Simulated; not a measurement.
## ZnS: lattice thermal conductivity, RTA xx against temperature, fitted and tested on a withheld row

The database entry behind the starting cell differs from later determinations by our own check (about 0.1 % short), so it need not match the best structure at ambient conditions.

System: ZnS, 1 Zn and 1 S in the cell, space group F-43m. Cell as run: a = 3.812, b = 3.812, c = 3.812 Å, angles 60.0, 60.0, 60.0°, 2 atoms. From the study “Phonon transport in ZnS (F-43m)”.

Method: DFT r2SCAN, scalar-relativistic, plane waves, PAW; PAW set soft_1. Settings shared by all rows: cutoff 500 eV, 6×6×6 k-mesh, fixed occupations, search for lower states off, third order supercell 3×3×3, pair cutoff 4.619 Å, distances inside cutoff 3, atoms in the supercell 54, q-mesh of the transport sums 19×19×19, isotopes natural, dipole term asked on, 6×6×6 q-mesh, PAW set soft 1. The program's warnings: phonon interpolation lacks quadrupole term and rigid motions undeclared. A measured thermal conductivity near room temperature is 27 W/m/K (arXiv:1611.05714); the calculated 42.2 W/m/K differs by +56 %. Four-phonon, defect and boundary scattering, which are left out, would lower the calculated value; thermal expansion is left out too. The conductivities include the coherence part between close branches; the shares for grains, isotopes, branches and paths are of the relaxation-time populations alone. Cubic couplings among atoms farther apart than the pair cutoff are dropped, and neither the cutoff nor the q-mesh was shown to be converged here.

Results; the value marked ? is withheld:

| temperature (K) | lattice thermal conductivity, RTA xx (W/m/K) |
| --- | --- |
| 100 | 158.5 |
| 150 | 90.0 |
| 200 | 63.7 |
| 300 | 41.4 |
| 400 | 31.2 |
| 500 | 25.2 |
| 600 | ? |
| 800 | 16.2 |

Fit the rows given and predict the lattice thermal conductivity, RTA xx at temperature = 600 K.

**Law.** When phonons scatter mainly on other phonons, their number grows with T and κ falls roughly as 1/T at high temperature, a straight line of ln κ against ln T. Only rows from 300 K up are used. In symbols, ln κ = c0 + c1 ln T, with lattice thermal conductivity, RTA xx in W/m/K.

**Fit.** Least squares on 4 rows: the means are 6.14863 for ln T and 3.29387 for ln κ; the sums about the means are Sxx = 0.514179 and Sxy = -0.491211. So c1 = Sxy/Sxx = -0.95533 and c0 = 3.29387 − c1 × 6.14863 = 9.1678.

| temperature (K) | ln T | ln κ | computed | fit | computed − fit |
| --- | --- | --- | --- | --- | --- |
| 300 | 5.7038 | 3.7233 | 41.4 | 41.21 | 0.19 |
| 400 | 5.9915 | 3.4404 | 31.2 | 31.31 | -0.11 |
| 500 | 6.2146 | 3.2268 | 25.2 | 25.30 | -0.10 |
| 800 | 6.6846 | 2.7850 | 16.2 | 16.15 | 0.05 |

The exponent is c1 = -0.955, against −1 for the simple law.

**Prediction.** At temperature = 600 K, ln T = 6.3969, the fit gives ln κ = 3.0566, so the law predicts 21.26 W/m/K. The computed value is 21.2 W/m/K, within one unit of its last digit of the prediction. The row lies between fitted rows, so this is an interpolation.

The run (finite-displacement phonons and thermal conductivity, r2SCAN, ZnS, 2 atoms in the unit cell, k-mesh 6×6×6, cutoff 500 eV, q-mesh 6×6×6, third-order supercell 3×3×3, dense mesh 19×19×19) took 4.3 min on 1 × NVIDIA GB200 (shared by up to 2 runs) with 18 threads of Arm Neoverse V2, shared host.

[Hosts, paths, dates, database ids (printed as entryN), source tags and the programs' standing remarks are cut or masked in the printed files.]

[A step with changed settings may run another functional than the one named; its input shows which.]
